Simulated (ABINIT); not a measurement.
# BN (P6_3/mmc): a self-consistent loop beyond G0W0, cycle by cycle, part 3 of 3

Aim: iterate the self-energy on BN (P6_3/mmc) and follow the gap from cycle to cycle.

ABINIT 10.8.3; PBE and many-body steps on it, plane waves. Known limits of the many-body steps: not at the basis limit; coarse k mesh.

So far. Step 7 (evGW0, cycle 3): Against the cycle before, the gap moves by −0.003 eV. Step 10 (evGW, cycle 1): Against G0W0 in ABINIT (6×6×2 mesh, 102 bands, screening to 163.3 eV, Godby-Needs plasmon pole), the gap moves by +0.606 eV.

### 13. evGW, cycle 2

This step: evGW on PBE, plane waves, norm-conserving pseudopotentials.

run.abi

```
acell 3*1.0 Angstrom
rprim 
  2.503989999987 0.000000000003 0.000000000000
  -1.251994999996 2.168518950810 0.000000000000
  0.000000000000 0.000000000000 6.661200000000
ntypat 2
znucl 5 7
natom 4
typat 1 1 2 2
xred 
  0.333333333333 0.666666666667 0.250000000000
  0.666666666667 0.333333333333 0.750000000000
  0.333333333333 0.666666666667 0.750000000000
  0.666666666667 0.333333333333 0.250000000000
pp_dirpath "pseudos"
pseudos "B.upf, N.upf"
ecut 36
ngkpt 6 6 2
nshiftk 1
shiftk 0 0 0
kptopt 1
chksymbreak 0
istwfk *1
occopt 1
irdwfk 1
optdriver 4
nband 102
gwcalctyp 10
ecutsigx 36
symsigma 1
nkptgw 14
kptgw 
  0.0000000000 0.0000000000 0.0000000000
  0.1666666667 0.0000000000 0.0000000000
  0.3333333333 0.0000000000 0.0000000000
  0.5000000000 0.0000000000 0.0000000000
  0.1666666667 0.1666666667 0.0000000000
  0.3333333333 0.1666666667 0.0000000000
  0.3333333333 0.3333333333 0.0000000000
  0.0000000000 0.0000000000 0.5000000000
  0.1666666667 0.0000000000 0.5000000000
  0.3333333333 0.0000000000 0.5000000000
  0.5000000000 0.0000000000 0.5000000000
  0.1666666667 0.1666666667 0.5000000000
  0.3333333333 0.1666666667 0.5000000000
  0.3333333333 0.3333333333 0.5000000000
bdgw 
  1 14
  1 14
  1 14
  1 14
  1 14
  1 14
  1 14
  1 14
  1 14
  1 14
  1 14
  1 14
  1 14
  1 14
ecuteps 6
irdscr 1
ppmodel 1
irdqps 1
indata_prefix "in"
outdata_prefix "out"
tmpdata_prefix "tmp"
```

On the command line:

```
$ OMP_NUM_THREADS=1 mpirun -n 8 abinit run.abi > log
```

What it wrote:

```text
.Version 10.8.3 of ABINIT. v10.8.2 released Aug 2026.

 Symmetries : space group P6_3/m m c (#194); Bravais hP (primitive hexag.)
[... echo of the input left out ...]
== DATASET  1 ==================================================================
-   mpi_nproc: 8, omp_nthreads: 1 (-1 if OMP is not activated)

--- !DatasetInfo
iteration_state: {dtset: 1, }
dimensions: {natom: 4, nkpt: 14, mband: 102, nsppol: 1, nspinor: 1, nspden: 1, mpw: 2542, }
cutoff_energies: {ecut:  36.0, pawecutdg:  -1.0, }
[...]
.  kptgw no:  3; Maximum DeltaE = (  -0.047  -0.045) for band index:  1
[...]
.  kptgw no: 13; Maximum DeltaE = (  -0.041  -0.000) for band index:  5
.  kptgw no: 14; Maximum DeltaE = (  -0.048  -0.001) for band index:  3

== END DATASET(S) ==============================================================
================================================================================

 -outvars: echo values of variables after computation  --------
           etotal      0.0000000000E+00
            nband         102
             nkpt          14
          spgroup         194
 [... the other variables as echoed above ...]

 Calculation completed.
```

Run time: 2.7 min. Hardware: 8 MPI ranks of Arm Neoverse V1, shared host; peak memory 2.1 GiB.

This step gave:

| Property | Result |
| --- | --- |
| quasiparticle gap on the mesh | 6.279 eV |
| gap of the density functional on the mesh | 4.314 eV |
| k of the valence top | 0.3333, 0.3333, 0.5 |
| k of the conduction bottom | 0.5, 0, 0 |
| least direct quasiparticle gap on the computed points | 6.789 eV |

Against the cycle before, the gap moves by +0.055 eV.

### 14. Screening, 6×6×2 mesh, 102 bands, screening to 163.3 eV

This step: RPA screening on PBE, plane waves, norm-conserving pseudopotentials.

run.abi

```
acell 3*1.0 Angstrom
rprim 
  2.503989999987 0.000000000003 0.000000000000
  -1.251994999996 2.168518950810 0.000000000000
  0.000000000000 0.000000000000 6.661200000000
ntypat 2
znucl 5 7
natom 4
typat 1 1 2 2
xred 
  0.333333333333 0.666666666667 0.250000000000
  0.666666666667 0.333333333333 0.750000000000
  0.333333333333 0.666666666667 0.750000000000
  0.666666666667 0.333333333333 0.250000000000
pp_dirpath "pseudos"
pseudos "B.upf, N.upf"
ecut 36
ngkpt 6 6 2
nshiftk 1
shiftk 0 0 0
kptopt 1
chksymbreak 0
istwfk *1
occopt 1
irdwfk 1
optdriver 3
nband 102
ecuteps 6
inclvkb 2
awtr 1
symchi 1
gwcalctyp 10
mbpt_sciss 2.348 eV
nqptdm 1
qptdm 
  0 0 0
indata_prefix "in"
outdata_prefix "out"
tmpdata_prefix "tmp"
```

What it wrote:

```text
.Version 10.8.3 of ABINIT. v10.8.2 released Aug 2026.

 Symmetries : space group P6_3/m m c (#194); Bravais hP (primitive hexag.)
[... echo of the input left out ...]
== DATASET  1 ==================================================================
-   mpi_nproc: 8, omp_nthreads: 1 (-1 if OMP is not activated)

--- !DatasetInfo
iteration_state: {dtset: 1, }
dimensions: {natom: 4, nkpt: 14, mband: 102, nsppol: 1, nspinor: 1, nspden: 1, mpw: 2542, }
cutoff_energies: {ecut:  36.0, pawecutdg:  -1.0, }
[...]
[... chi0 elements left out ...]
 For q-point:  0.000010 0.000020 0.000030
  dielectric constant =   3.5397
  dielectric constant without local fields =   3.7691

  Average fulfillment of the sum rule on Im[epsilon] for q-point    1 :     91.50  [%]
[... wings left out ...]
== END DATASET(S) ==============================================================
================================================================================

 -outvars: echo values of variables after computation  --------
           etotal      0.0000000000E+00
            nband         102
             nkpt          14
          spgroup         194
 [... the other variables as echoed above ...]

 Calculation completed.
```

Wall time 3.7 s (8 MPI ranks); peak memory 0.87 GiB; 29 s of CPU time.

Numbers from this step:

- ε∞ with local fields, on this mesh, along the program's q direction: 3.540
- the same without local fields: 3.769
- plasma frequency: 24.70 eV
- plane waves in the screening matrix: 187

This screening uses the functional's bands under a rigid shift, the mean opening of the cycle before.

### 15. Screening, 6×6×2 mesh, 102 bands, screening to 163.3 eV

This step: RPA screening on PBE from quasiparticle energies, plane waves, norm-conserving pseudopotentials.

run.abi, as its differences from that of step 14:

```diff
@@ -31,7 +31,19 @@
 symchi 1
+irdqps 1
 gwcalctyp 10
-mbpt_sciss 2.348 eV
-nqptdm 1
+nqptdm 13
 qptdm 
-  0 0 0
+  0.1666666667 0.0000000000 0.0000000000
+  0.3333333333 0.0000000000 0.0000000000
+  0.5000000000 0.0000000000 0.0000000000
+  0.1666666667 0.1666666667 0.0000000000
+  0.3333333333 0.1666666667 0.0000000000
+  0.3333333333 0.3333333333 0.0000000000
+  0.0000000000 0.0000000000 0.5000000000
+  0.1666666667 0.0000000000 0.5000000000
+  0.3333333333 0.0000000000 0.5000000000
+  0.5000000000 0.0000000000 0.5000000000
+  0.1666666667 0.1666666667 0.5000000000
+  0.3333333333 0.1666666667 0.5000000000
+  0.3333333333 0.3333333333 0.5000000000
 indata_prefix "in"
```

mrgscr.stdin

```
2
merged
q0_SCR
out_SCR
1
```

On the command line:

```
$ OMP_NUM_THREADS=1 mpirun -n 8 abinit run.abi > log; mrgscr < mrgscr.stdin
```

What it wrote:

```text
.Version 10.8.3 of ABINIT. v10.8.2 released Aug 2026.

 Symmetries : space group P6_3/m m c (#194); Bravais hP (primitive hexag.)
[... echo of the input left out ...]
== DATASET  1 ==================================================================
-   mpi_nproc: 8, omp_nthreads: 1 (-1 if OMP is not activated)

--- !DatasetInfo
iteration_state: {dtset: 1, }
dimensions: {natom: 4, nkpt: 14, mband: 102, nsppol: 1, nspinor: 1, nspden: 1, mpw: 2542, }
cutoff_energies: {ecut:  36.0, pawecutdg:  -1.0, }
[...]
q-point number  1        q = ( 0.166667, 0.000000, 0.000000) [r.l.u.]
--------------------------------------------------------------------------------
[... chi0 elements left out ...]
  Average fulfillment of the sum rule on Im[epsilon] for q-point    2 :    102.19  [%]

--------------------------------------------------------------------------------
  q-point number  2        q = ( 0.333333, 0.000000, 0.000000) [r.l.u.]
--------------------------------------------------------------------------------
[... chi0 elements left out ...]
  Average fulfillment of the sum rule on Im[epsilon] for q-point    3 :     93.31  [%]

 [... 11 further q-points ...]
```

Run time: 14 s. Hardware: 8 MPI ranks; peak memory 0.96 GiB.

This step gave:

```
plasma frequency                    : 24.70 eV
plane waves in the screening matrix : 187
```

This screening reads the quasiparticle levels of the cycle before.

### 16. evGW, cycle 3

This step: evGW on PBE, plane waves, norm-conserving pseudopotentials.

run.abi, as its differences from that of step 15:

```diff
@@ -25,12 +25,10 @@
 irdwfk 1
-optdriver 3
+optdriver 4
 nband 102
-ecuteps 6
-inclvkb 2
-awtr 1
-symchi 1
-irdqps 1
 gwcalctyp 10
-nqptdm 13
-qptdm 
+ecutsigx 36
+symsigma 1
+nkptgw 14
+kptgw 
+  0.0000000000 0.0000000000 0.0000000000
   0.1666666667 0.0000000000 0.0000000000
@@ -48,2 +46,21 @@
   0.3333333333 0.3333333333 0.5000000000
+bdgw 
+  1 14
+  1 14
+  1 14
+  1 14
+  1 14
+  1 14
+  1 14
+  1 14
+  1 14
+  1 14
+  1 14
+  1 14
+  1 14
+  1 14
+ecuteps 6
+irdscr 1
+ppmodel 1
+irdqps 1
 indata_prefix "in"
```

On the command line:

```
$ OMP_NUM_THREADS=1 mpirun -n 8 abinit run.abi > log
```

What it wrote:

```text
.Version 10.8.3 of ABINIT. v10.8.2 released Aug 2026.

 Symmetries : space group P6_3/m m c (#194); Bravais hP (primitive hexag.)
[... echo of the input left out ...]
== DATASET  1 ==================================================================
-   mpi_nproc: 8, omp_nthreads: 1 (-1 if OMP is not activated)

--- !DatasetInfo
iteration_state: {dtset: 1, }
dimensions: {natom: 4, nkpt: 14, mband: 102, nsppol: 1, nspinor: 1, nspden: 1, mpw: 2542, }
cutoff_energies: {ecut:  36.0, pawecutdg:  -1.0, }
[...]
.  kptgw no:  3; Maximum DeltaE = (  -0.014  -0.055) for band index:  1
[...]
.  kptgw no: 13; Maximum DeltaE = (  -0.026  -0.011) for band index:  1
.  kptgw no: 14; Maximum DeltaE = (  -0.004   0.027) for band index:  1

== END DATASET(S) ==============================================================
================================================================================

 -outvars: echo values of variables after computation  --------
           etotal      0.0000000000E+00
            nband         102
             nkpt          14
          spgroup         194
 [... the other variables as echoed above ...]

 Calculation completed.
```

The job ended after 2.7 min (8 MPI ranks; peak memory 2.1 GiB; 22 min of CPU time).

Numbers from this step:

| Quantity | Value |
| --- | --- |
| quasiparticle gap on the mesh | 6.285 eV |
| gap of the density functional on the mesh | 4.314 eV |
| k of the valence top | 0.3333, 0.3333, 0.5 |
| k of the conduction bottom | 0.5, 0, 0 |
| least direct quasiparticle gap on the computed points | 6.796 eV |

Against the cycle before, the gap moves by +0.006 eV.

### 17. The runs together

Times are wall times on 8 MPI ranks of Arm Neoverse V1, shared host, good to a factor of about two. A run's time includes the screening step that it read.

```csv
run,mesh,bands,screening cutoff (eV),DFT gap (eV),gap on the mesh (eV),direct (eV),ε∞ used,time
G0W0,6×6×2,102,163.3,4.314,5.618,6.099,4.23,23 s
"evGW0, cycle 1",6×6×2,102,163.3,4.314,5.906,6.421,4.23,3 min
"evGW0, cycle 2",6×6×2,102,163.3,4.314,5.833,6.324,4.23,3 min
"evGW0, cycle 3",6×6×2,102,163.3,4.314,5.830,6.324,4.23,3 min
"evGW, cycle 1",6×6×2,102,163.3,4.314,6.224,6.734,3.65,3 min
"evGW, cycle 2",6×6×2,102,163.3,4.314,6.279,6.789,3.55,3 min
"evGW, cycle 3",6×6×2,102,163.3,4.314,6.285,6.796,3.54,3 min
```

### 18. Results

- G0W0: 5.618 eV
- evGW0, cycle 1: 5.906 eV
- evGW0, cycle 2: 5.833 eV
- evGW0, cycle 3: 5.830 eV
- evGW, cycle 1: 6.224 eV
- evGW, cycle 2: 6.279 eV
- evGW, cycle 3: 6.285 eV
- known limits: not at the basis limit; coarse k mesh

In words: Only the bands that the input lists are updated; the others, empty or deep, keep the functional's energies or take a rigid shift. The evGW loop starts from the last levels of evGW0, so its cycles and time come on top of those. evGW0 ends at 5.83 eV, +0.21 eV from G0W0, after 3 cycles that took 8.1 min beside the first screening; the last moved the gap by 0.003 eV. evGW ends at 6.29 eV, +0.67 eV from G0W0, after 3 cycles that took 9 min beside the first screening; the last moved the gap by 0.006 eV. The first cycle of evGW0 takes the full correction, without the factor Z, so it overshoots the one-shot value. Against experiment, by evGW, cycle 3: the gap of 6.29 eV lies +0.30 eV from the measured 5.98 eV (exciton, quoted 2008). An exciton line or allowed optical edge lies below the quasiparticle gap by the binding energy; a forbidden edge can push the onset above it. These are gaps on the mesh, at modest bands and cutoff. The calculation has static nuclei and no excitons; a measured gap holds zero-point and thermal motion, which mostly lowers it. Bands and cutoff are finite, so the gap is not at the basis limit. The miss can reach some tenths of an eV and take either sign; the mesh is an error of its own. The 6×6×2 mesh is coarse for this cell, which bears on the long-range parts of exchange and screening. In the updated screening the q = 0 part is built from Kohn-Sham bands under a rigid shift, the other q from the quasiparticle levels.

[Paths, hosts, dates, memory and timing lines, banners, echoed tables and standing remarks are left out of the program output.]

[Logs are printed without paths, hosts, clocks, repeated set-up lines and the standing remarks that a program may print on its own settings, such as how far it seeks lower states.]

[Runs of the session that timed out or met a known fault of the program may be left out.]

[Hosts, paths, dates, database ids (printed as entryN), source tags and the programs' standing remarks are cut or masked in the printed files.]

[G0W0 gaps are taken among the corrected bands and points alone; a level outside them can change the order at an edge.]

[Where the unnamed code stands beside ABINIT at settings called matched, ABINIT's density can come from a denser mesh and the files from another edition; pairs whose starting gaps differed by over 0.03 eV were left out, so agreement reads better than it is.]
